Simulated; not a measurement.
## CuPd (Skaergaardite, Pm-3m): phonon inputs changed

Aim: a phonon run on CuPd (Skaergaardite, Pm-3m) at the usual settings, then tests of other inputs against it.

Method: DFT PBEsol, scalar-relativistic, plane waves, PAW.

The database entry behind the starting cell differs from later determinations by our own check (about 0.35 % long), so it need not match the best structure at ambient conditions.

### 1. The structure

The structure is cubic, space group Pm-3m (No. 221). Conventional cell: a = 2.961 Å, b = 2.961 Å, c = 2.961 Å, α = 90.00°, β = 90.00°, γ = 90.00°. Nearest to Cu lie 8 Pd at 2.56 Å. Pd has 8 Cu at 2.56 Å nearest. Farther neighbours are not listed.

### 2. Linear response at the zone centre

The cell comes from relaxations at this level that are not shown. The zone centre comes first: it holds the modes that light can see, as far as symmetry allows. No field response is asked, since the mesh shows no gap.

File input.yaml:

```yaml
crystal:
  lattice:
    - [2.9612935325, 0.0, 0.0]
    - [0.0, 2.9612935325, 0.0]
    - [0.0, 0.0, 2.9612935325]
  atoms:
    - { symbol: Cu, position: [0.0, 0.0, 0.0] }
    - { symbol: Pd, position: [0.5, 0.5, 0.5] }
kpoints:
  mp_grid: { grid: [16, 16, 16] }
hamiltonian:
  xc: pbesol
scf:
  occupations: { method: methfessel_paxton, width: 0.2 }
output:
  eigenvalues: true
phonons:
  method: dfpt
```

Launch:

```sh
$ dft run input.yaml --threads 4 --pin off --max-ram 7168MiB --backend cpu --events-out ev --progress --plain --runs-dir out
```

Numbers of over 12 decimals in the logs are rounded to 6 here.

The program printed:

```text
Engine: dft, aarch64-unknown-linux-gnu
Pseudopotentials: kind: paw
Pseudopotential: Cu, paw, valence charge 19, recommended cutoff 420 eV (normal), Cu.paw
Pseudopotential: Pd, paw, valence charge 18, recommended cutoff 420 eV (normal), Pd.paw
Functional definition: PBEsol
  exchange = pbesol_x
  correlation = pbesol_c
Crystal: 2 atoms, lattice volume = 25.968 Å³
Basis set: ecut = 420 eV, 485 PW (Γ), exchange–correlation on 40×40×40 points (8 copies of the dense FFT grid, shifted against one another)
Bands: 23, of which v1, the nominal top of the filled ones, is band 19 counted from 1 (18 counted from 0)
Symmetry: 48 space group operations
k-points: 405 of 4096 (irreducible under 8 space group operations, time reversal used)
Non-local potential: Cu, projectors of the file, l = 0: 3, l = 1: 2, l = 2: 3, l = 3: 1
Non-local potential: Pd, projectors of the file, l = 0: 2, l = 1: 2, l = 2: 2, l = 3: 1
PAW form: soft (Blöchl's): semilocal exchange-correlation on the pseudo side does not see the compensation charge
PAW frozen core: Cu, regenerated for the run's functional, and the local potential with it (the file was generated under x = pbe(κ = 0.804, μ = 0.219515), c = pbe(β = 0.066725))
PAW frozen core: Pd, regenerated for the run's functional, and the local potential with it (the file was generated under x = pbe(κ = 0.804, μ = 0.219515), c = pbe(β = 0.066725))
PAW one-centre angular grid: Cu, 590 points (default); XC on 64 Gauss nodes
PAW one-centre angular grid: Pd, 590 points (default); XC on 64 Gauss nodes
Initial density: superposition of atomic densities (neutral atoms: chi_scale 0, normalization atom), corrected by the library's trained network
Initial wavefunctions: pseudopotential atomic-orbital guess
Functional: x = pbesol(κ = 0.804, μ = 0.123457), c = pbesol(β = 0.046)
SCF iter   1: F=—  HF=-13495.643376 eV  |F-HF|=—  |Δ(HF+E_count)|=         —  Δρ=1.56e-2  dr2=3.63e-2  ethr=1.77e-3  ⟨swp⟩=5.0  Hψ=37675  notcnv=0
preconditioner: auto → none  [metal: Δε(μ)=0.019 eV  Ē_g=10.761 eV  σ=0.200 eV  W_gap=0.08  n_scr=6 (ndim 8)  ℏωp=33.4 eV  f_vac=0.000  D(μ)=1.68/eV (n_scr^D=18)  sad-step TF]
SCF iter   2: F=—  HF=-13495.636590 eV  |F-HF|=—  |Δ(HF+E_count)|=   6.79e-3  S|Δr|=    0.00e0  Δρ=4.82e-3  dr2=4.23e-3  ethr=9.80e-5  ⟨swp⟩=2.4  Hψ=17149  notcnv=0
SCF iter   3: F=—  HF=-13495.635698 eV  |F-HF|=—  |Δ(HF+E_count)|=   8.92e-4  S|Δr|=    0.00e0  Δρ=8.79e-4  dr2=9.65e-5  ethr=1.14e-5  ⟨swp⟩=2.7  Hψ=14406  notcnv=0
SCF iter   4: F=—  HF=-13495.635673 eV  |F-HF|=—  |Δ(HF+E_count)|=   2.50e-5  S|Δr|=    0.00e0  Δρ=1.68e-4  dr2=4.83e-6  ethr=2.61e-7  ⟨swp⟩=1.3  Hψ=9954  notcnv=0
SCF iter   5: F=—  HF=-13495.635670 eV  |F-HF|=—  |Δ(HF+E_count)|=   2.63e-6  S|Δr|=    0.00e0  Δρ=2.95e-5  dr2=1.32e-7  ethr=1.30e-8  ⟨swp⟩=2.6  Hψ=13461  notcnv=0
SCF iter   6: F=—  HF=-13495.635668 eV  |F-HF|=—  |Δ(HF+E_count)|=   2.45e-6  S|Δr|=    0.00e0  Δρ=1.54e-6  dr2=1.71e-10  ethr=3.57e-10  ⟨swp⟩=2.4  Hψ=13886  notcnv=0
SCF iter   7: F=-13495.635668 eV  HF=-13495.635668 eV  |F-HF|=5.46e-12  |Δ(HF+E_count)|=  4.00e-11  S|Δr|=    0.00e0  Δρ=9.15e-8  dr2=3.85e-13  ethr=1.00e-12  ⟨swp⟩=6.4  Hψ=43933  notcnv=0
SCF 1 converged in 7 iterations: F = -13495.635668 eV  dr2 = 3.85e-13
  greatest PAW one-centre occupation: 1.000 electrons in one spin orbital (limit 2), on the Cu atom at site 0 (counted from 0), in its partial waves of l = 0
DFPT response loops at Γ: preconditioner auto → Kerker (q_TF=auto, 2.894 Å⁻¹) (partly filled bands, converged f_vac=0.000); β = 1.00, the filter's whole step (`scf.mixing.beta` (0.50) is not read by the response loops under this deck's `scf.mixing.preconditioner`; to damp them name `kerker` or `kerker_dos`, under which they read `scf.mixing.beta`, and type it under 1.00, their step now; both keys bind the ground state too); Broyden in place of MSR1
SCF converged after 7 iterations
Stability not checked: this state was not tested for a lower state beside it, because cold or Methfessel-Paxton smearing, or corrected tetrahedra, fill the levels in a way that the test cannot read (fill_not_monotonic; see scf.lower_state_search)
Free energy (F): -13495.635668 eV
Harris-Foulkes:  -13495.635668 eV  (|F-HF|=5.46e-12)
Internal energy: -13495.642187 eV  (E = F + TS)
E sigma→0 (E₀):  -13495.637297 eV
Entropy (-TS):   0.006519 eV (3.260 meV/atom)
Fermi energy:    18.417646 eV
--- Per-component energies (eV) ---
  E_band       = -469.445506
  E_kinetic    = 815.068368
  E_local      = -5801.560140  (includes V_loc(G=0)·N_el)
  E_nonlocal   = 612.396407
  E_hartree    = 2506.463156
  E_xc         = -257.054248
  E_vxc        = -327.029194  (∫ρ·V_xc dr)
  E_paw        = -5312.462938  (= ΣΔE_a)
  E_vpaw       = -781.247819  (= ΣTr[D̂ρ^β])
  E_aug_tail   = 0.000567  (compensation charges beyond the density's cutoff)
  E_ewald      = -6059.002085
  E_core_change = 0.508726  (= ΣΔE_core)
  E_smearing   = 0.006519  (= −TS)
  E_closure    = -0.000000  (closes the sum)
  Σ components = -13495.635668   (vs F -13495.635668, Δ=0.00e0)
--- Band table (eV; the first three rows and the last of 405) ---
  k-point 0: bands = [... 15 lower, 17.3177, 18.3336, 18.3336, 18.3336, 27.4343, 27.4343, 27.4343, 34.6728]
  k-point 1: bands = [... 15 lower, 17.3307, 18.2585, 18.2585, 18.3109, 26.9521, 27.5956, 27.5956, 34.6101]
  k-point 2: bands = [... 15 lower, 17.3688, 18.0519, 18.0519, 18.2439, 25.8096, 28.0594, 28.0594, 34.4319]
  k-point 404: bands = [... 15 lower, 17.1884, 18.2680, 18.2680, 24.9020, 26.4680, 26.4680, 26.4680, 27.9160]
--- Phonons (Γ-DFPT): 2 representative perturbations + reference, on 405 of 4096 k-points (Σ response iterations 8) ---
  k mesh reduced under 8 symmetry operations, with k and −k counted as one. Each operation leaves every solved perturbation unchanged. A smaller set is not used because it would not reduce the number of displacements times k-points to solve
  ASR residual: 4.594e-5 → 0.000e0 eV/Å²; symmetrization residual: 7.962e-6 eV/Å²
  ASR residual per site (eV/Å²): 1.27e-5 4.59e-5
  Γ frequencies (cm⁻¹): 0.00 0.00 0.00 223.44 223.44 223.44
  non-analytic LO–TO correction: not included (Born effective charges unavailable; polar crystals: no LO–TO splitting at Γ)
```

Run time: 18 s. Hardware: 4 threads of Arm Neoverse V1, shared host; peak memory 0.94 GiB.

The column dr2 measures how far the density is from self-consistency, as an energy; F and HF (Harris–Foulkes) agree once it is small.

This step gave:

```
volume per atom                                         : 12.98 Å³
gap on the k-mesh                                       : 0 eV
sum-rule residual before enforcement                    : 4.59e-5 eV/Å²
point group                                             : m-3m
highest optical mode at the zone centre (no LO-TO term) : 223.4 cm⁻¹
lowest optical zone-centre mode                         : 223.4 cm⁻¹
```

Patterns of degenerate modes are one choice out of their space. Modes at Γ, with each element's share of the kinetic energy:

| mode | frequency (cm⁻¹) | symmetry | Cu % | Pd % |
| --- | --- | --- | --- | --- |
| 1 | 0.0 | acoustic | 37 | 63 |
| 2 | 0.0 | acoustic | 37 | 63 |
| 3 | 0.0 | acoustic | 37 | 63 |
| 4 | 223.4 | T1u | 63 | 37 |
| 5 | 223.4 | T1u | 63 | 37 |
| 6 | 223.4 | T1u | 63 | 37 |

Displacements in mode 4 (223.4 cm⁻¹), the largest set to 1:
```
Cu1  0.00  0.00  1.00
Pd2  0.00  0.00 -0.60
```

Before it was imposed, the acoustic sum rule was missed by 4.6e-5 eV/Å². Small misses are needed for a sound result but don't prove that mesh and cutoff are converged. The lowest optical mode is real, 223 cm⁻¹.

### 3. Phonons on a q mesh

Stability and thermal properties need the whole zone. Linear response on a 4×4×4 q mesh gives force constants as far as a supercell of that size would.

Changes to input.yaml since step 2:

```diff
@@ -18 +18,8 @@
   method: dfpt
+  qmesh: [4, 4, 4]
+  temperatures: { t_max: 1000, t_step: 50 }
+  qpath:
+    path:
+      - [[0.0, 0.0, 0.0], [0.0, 0.5, 0.0], [0.5, 0.5, 0.0], [0.0, 0.0, 0.0], [0.5, 0.5, 0.5], [0.0, 0.5, 0.0]]
+      - [[0.5, 0.5, 0.5], [0.5, 0.5, 0.0]]
+    npoints: 10
```

The program printed:

```text
[...]
Crystal: 2 atoms, lattice volume = 25.968 Å³
Basis set: ecut = 420 eV, 485 PW (Γ), exchange–correlation on 40×40×40 points (8 copies of the dense FFT grid, shifted against one another)
Bands: 23, of which v1, the nominal top of the filled ones, is band 19 counted from 1 (18 counted from 0)
Symmetry: 48 space group operations
k-points: 165 of 4096
[...]
SCF iter   1: F=—  HF=-13495.643345 eV  |F-HF|=—  |Δ(HF+E_count)|=         —  Δρ=1.56e-2  dr2=3.63e-2  ethr=1.77e-3  ⟨swp⟩=5.0  Hψ=15337  notcnv=0
[...]
SCF iter   7: F=-13495.635668 eV  HF=-13495.635668 eV  |F-HF|=3.64e-12  |Δ(HF+E_count)|=  4.00e-11  S|Δr|=    0.00e0  Δρ=9.18e-8  dr2=4.01e-13  ethr=1.00e-12  ⟨swp⟩=6.4  Hψ=17932  notcnv=0
SCF 1 converged in 7 iterations: F = -13495.635668 eV  dr2 = 4.01e-13
[...]
phonons: the bands overlap, so this run is a metal and interpolates without the dipole-dipole term. If the crystal is really an insulator or semiconductor, its LO-TO splitting is missing
NSCF: frozen V_eff on 165 k-points
[...]
DFPT response loops at q = (0, 0, 0) (fractional): preconditioner auto → Kerker (q_TF=auto, 2.894 Å⁻¹) (partly filled bands, converged f_vac=0.000); β = 1.00, the filter's whole step (`scf.mixing.beta` (0.50) is not read by the response loops under this deck's `scf.mixing.preconditioner`; to damp them name `kerker` or `kerker_dos`, under which they read `scf.mixing.beta`, and type it under 1.00, their step now; both keys bind the ground state too); Broyden in place of MSR1
[...]
SCF converged after 7 iterations
[...]
Free energy (F): -13495.635668 eV
[...]
Internal energy: -13495.642187 eV  (E = F + TS)
E sigma→0 (E₀):  -13495.637297 eV
Entropy (-TS):   0.006519 eV (3.260 meV/atom)
Fermi energy:    18.417646 eV
[...]
--- Band table (eV; the first three rows and the last of 165) ---
  k-point 0: bands = [... 15 lower, 17.3177, 18.3336, 18.3336, 18.3336, 27.4343, 27.4343, 27.4343, 34.6728]
  k-point 1: bands = [... 15 lower, 17.3307, 18.2585, 18.2585, 18.3109, 26.9521, 27.5956, 27.5956, 34.6101]
  k-point 2: bands = [... 15 lower, 17.3688, 18.0519, 18.0519, 18.2439, 25.8096, 28.0594, 28.0594, 34.4319]
  k-point 164: bands = [... 15 lower, 17.1884, 18.2680, 18.2680, 24.9020, 26.4680, 26.4680, 26.4680, 27.9160]
--- Phonons (Γ-DFPT): 2 representative perturbations + reference (Σ response iterations 8) ---
  ASR residual: 4.028e-5 → 0.000e0 eV/Å²; symmetrization residual: 5.389e-6 eV/Å²
  ASR residual per site (eV/Å²): 2.21e-5 4.03e-5
  Γ frequencies (cm⁻¹): 0.00 0.00 0.00 223.44 223.44 223.44
--- Phonons (arbitrary-q DFPT): 10 irreducible q on the 4×4×4 mesh ---
  q = [0.0000, 0.0000, 0.0000] (star 1, of the zone-centre solve; hermiticity 1.48e-6, symmetrization 1.91e-12): -0.00 0.00 0.00 223.44 223.44 223.44
  q = [0.0000, 0.0000, 0.2500] (star 6, 4 solved perturbations in 4032 linear systems a pass and spin channel, the states on 1296 of 4096 k-point pairs; hermiticity 1.74e-6, symmetrization 2.03e-12): 84.67 84.67 112.35 210.82 210.82 220.79
[...]
q = [0.0000, 0.2500, -0.5000] (star 12, 6 solved perturbations on 1296 of 4096 k-point pairs; hermiticity 1.59e-6, symmetrization 4.36e-9): 95.08 107.32 134.56 185.57 225.94 230.01
[...]
sum rule: each row above includes the acoustic sum rule's correction from the zone centre's row sums; it moved no ω² by more than (0.32 cm⁻¹)²
  mesh force constants: q→R imaginary residual 3.62e-18; ASR residual 4.028e-5 → 0.000e0 eV/Å²; symmetrization residual 1.066e-14 eV/Å²
  interpolated dispersion: 62 rows × 6 modes
  density of states and harmonic sums: on the 24×24×24 q-mesh, interpolated from the force constants of a 4×4×4 supercell (no non-analytic term)
  largest difference from the sums on the solved wave vectors: F 1.12e-2 eV, S 1.52e-5 and C_V 4.02e-6 eV/K
  zero-point energy: 0.059534 eV/cell   skipped modes (ω ≤ 0): 3   left out of the sums: 3.62e-5 of the cell's modes: C_V's classical limit lies that fraction below 3 k_B per atom; for a crystal, a wire or a layer, F and S can be off by more, and a phonons.interpolated_qmesh denser along its periods is the remedy for the sampling
```

Run time: 9.8 min. Hardware: 4 threads; peak memory 3.5 GiB; 38 min of CPU time.

This step gave:

| Property | Result |
| --- | --- |
| sum-rule residual before enforcement | 4.03e-5 eV/Å² |
| lowest frequency on the path | 0 cm⁻¹ |
| highest frequency on the path or at a solved wavevector | 245.4 cm⁻¹ |
| mean frequency | 160.1 cm⁻¹ |
| Debye temperature (second moment) | 317 K |
| logarithmic mean frequency | 146.8 cm⁻¹ |
| lowest mode on the q mesh (acoustic modes at Γ apart) | 37.36 cm⁻¹ |
| zero-point energy per atom | 29.77 meV |
| heat capacity at 300 K | 23.62 J/(mol atoms K) |
| vibrational entropy at 300 K | 34.38 J/(mol atoms K) |

Frequencies (cm⁻¹) solved at each irreducible wavevector; negative means imaginary. Frequencies by wavevector, by row:

| q in reciprocal lattice units | star | mode 1 | mode 2 | mode 3 | mode 4 | mode 5 | mode 6 |
| --- | --- | --- | --- | --- | --- | --- | --- |
| 0 0 0 | 1 | 0 | 0 | 0 | 223.4 | 223.4 | 223.4 |
| 0 0 0.25 | 6 | 84.7 | 84.7 | 112.3 | 210.8 | 210.8 | 220.8 |
| 0 0 -0.5 | 3 | 136.6 | 136.6 | 176.6 | 189.2 | 189.2 | 198 |
| 0 0.25 0.25 | 12 | 37.4 | 108.8 | 158.1 | 194.2 | 200.8 | 234.4 |
| 0 0.25 -0.5 | 12 | 95.1 | 107.3 | 134.6 | 185.6 | 225.9 | 230 |
| 0 -0.5 -0.5 | 3 | 49.6 | 49.6 | 134.1 | 183.4 | 245.4 | 245.4 |
| 0.25 0.25 0.25 | 8 | 95.5 | 95.5 | 130.1 | 210.3 | 217.9 | 217.9 |
| 0.25 0.25 -0.5 | 12 | 88.8 | 101.1 | 148.9 | 187.3 | 224 | 227.5 |
| 0.25 -0.5 -0.5 | 6 | 101.8 | 101.8 | 146.9 | 183.8 | 225.5 | 225.5 |
| -0.5 -0.5 -0.5 | 1 | 160.2 | 160.2 | 160.2 | 179.6 | 179.6 | 179.6 |

Symmetry leaves 10 wavevectors to solve. The lowest mode among them, the acoustic zeros apart, lies at q = (0, 0.25, 0.25) and is real, 37.4 cm⁻¹.

### 4. Test: looser force threshold

The change under test: looser force threshold. Small displacements give small forces, which a loose threshold can swamp. Against the base run the input also has finite displacements, to which this key belongs, in place of linear response, in the unit cell and a cap on SCF iterations.

input.yaml, the sections that differ from step 3:

```yaml
scf:
  occupations: { method: methfessel_paxton, width: 0.2 }
  max_iter: 90
phonons:
  method: fd
  supercell: [1, 1, 1]
  dr2_threshold: 0.0001
  amplitude: 0.002
# crystal, kpoints, hamiltonian, output: as in step 3
```

The program printed:

```text
Warning: phonons.dr2_threshold = 1e-4 eV is looser than this run's default, which is 1e-7 eV or tighter. The error in the forces grows as the threshold's square root, so leave the key out unless less accurate forces are enough
[...]
Crystal: 2 atoms, lattice volume = 25.968 Å³
Basis set: ecut = 420 eV, 485 PW (Γ), exchange–correlation on 40×40×40 points (8 copies of the dense FFT grid, shifted against one another)
Bands: 23, of which v1, the nominal top of the filled ones, is band 19 counted from 1 (18 counted from 0)
Symmetry: 48 space group operations
k-points: 165 of 4096
[...]
SCF iter   1: F=—  HF=-13495.643368 eV  |F-HF|=—  |Δ(HF+E_count)|=         —  Δρ=1.56e-2  dr2=3.63e-2  ethr=1.77e-3  ⟨swp⟩=5.0  Hψ=15337  notcnv=0
[...]
SCF iter   5: F=-13495.635668 eV  HF=-13495.635668 eV  |F-HF|=4.05e-8  |Δ(HF+E_count)|=   6.74e-7  S|Δr|=    0.00e0  Δρ=2.92e-5  dr2=1.30e-7  ethr=1.28e-8  ⟨swp⟩=5.8  Hψ=15859  notcnv=0
SCF 1 converged in 5 iterations: F = -13495.635668 eV  dr2 = 1.30e-7
[...]
Symmetry: 8 space group operations
k-points: 405 of 4096 (time reversal used)
[...]
iter 1 solved again at ethr=4.91e-8 eV; its pass at ethr=3.10e-3 eV (dr2=1.82e-5 eV) is discarded
[...]
SCF iter   3: F=-13495.635653 eV  HF=-13495.635653 eV  |F-HF|=1.49e-9  |Δ(HF+E_count)|=   3.23e-7  S|Δr|=    0.00e0  Δρ=1.24e-5  dr2=1.55e-8  ethr=2.47e-9  ⟨swp⟩=4.1  Hψ=33134  notcnv=0
SCF 2 converged in 3 iterations: F = -13495.635653 eV  dr2 = 1.55e-8
[...]
SCF iter   3: F=-13495.635653 eV  HF=-13495.635653 eV  |F-HF|=4.78e-8  |Δ(HF+E_count)|=   4.44e-7  S|Δr|=    0.00e0  Δρ=4.38e-5  dr2=1.60e-7  ethr=4.31e-9  ⟨swp⟩=4.0  Hψ=31996  notcnv=0
SCF 3 converged in 3 iterations: F = -13495.635653 eV  dr2 = 1.60e-7
WARN: the harmonic batch's force constants are those of the typed 0.002 Å and are not confirmed by those of another step (scf.occupations.method, Limitations): at a shorter step the SCFs' stop would leave too much of the work: a tighter phonons.dr2_threshold lets one be taken
SCF converged after 5 iterations
[...]
Free energy (F): -13495.635668 eV
[...]
Internal energy: -13495.642187 eV  (E = F + TS)
E sigma→0 (E₀):  -13495.637297 eV
Entropy (-TS):   0.006519 eV (3.260 meV/atom)
Fermi energy:    18.417585 eV
[...]
--- Band table (eV; the first three rows and the last of 165) ---
  k-point 0: bands = [... 15 lower, 17.3176, 18.3336, 18.3336, 18.3336, 27.4343, 27.4343, 27.4343, 34.6728]
  k-point 1: bands = [... 15 lower, 17.3306, 18.2585, 18.2585, 18.3109, 26.9520, 27.5955, 27.5955, 34.6101]
  k-point 2: bands = [... 15 lower, 17.3687, 18.0518, 18.0518, 18.2439, 25.8096, 28.0593, 28.0593, 34.4319]
  k-point 164: bands = [... 15 lower, 17.1882, 18.2681, 18.2681, 24.9018, 26.4680, 26.4680, 26.4680, 27.9159]
--- Phonons: 2 displaced members + reference (amplitude 0.002 Å, Σ member SCF iterations 6) ---
  symmetry images taken by strict's conditions (phonons.symmetry_images: auto; settled by no image being taken that strict refuses)
  ASR residual: 2.721e-1 → 0.000e0 eV/Å²; symmetrization residual: 6.083e-3 eV/Å²
  largest component of a force at the reference: 1.1e-28 eV/Å
  ASR residual per site (eV/Å²): 3.36e-2 2.72e-1
  Γ frequencies (cm⁻¹): 0.00 0.00 0.00 224.19 224.19 224.19
[...]
```

It took 10 s on 4 threads; peak memory 0.56 GiB.

The run finished. A setting was moved off its sound value on purpose, so it serves as a test and not as the result.

The fault put into the input: a force threshold too loose for the displacement.

(Part 1 of 2 ends here.)

[Logs are printed without paths, hosts, clocks, repeated set-up lines and the standing remarks that a program may print on its own settings, such as how far it seeks lower states.]

[Hosts, paths, dates, database ids (printed as entryN), source tags and the programs' standing remarks are cut or masked in the printed files.]
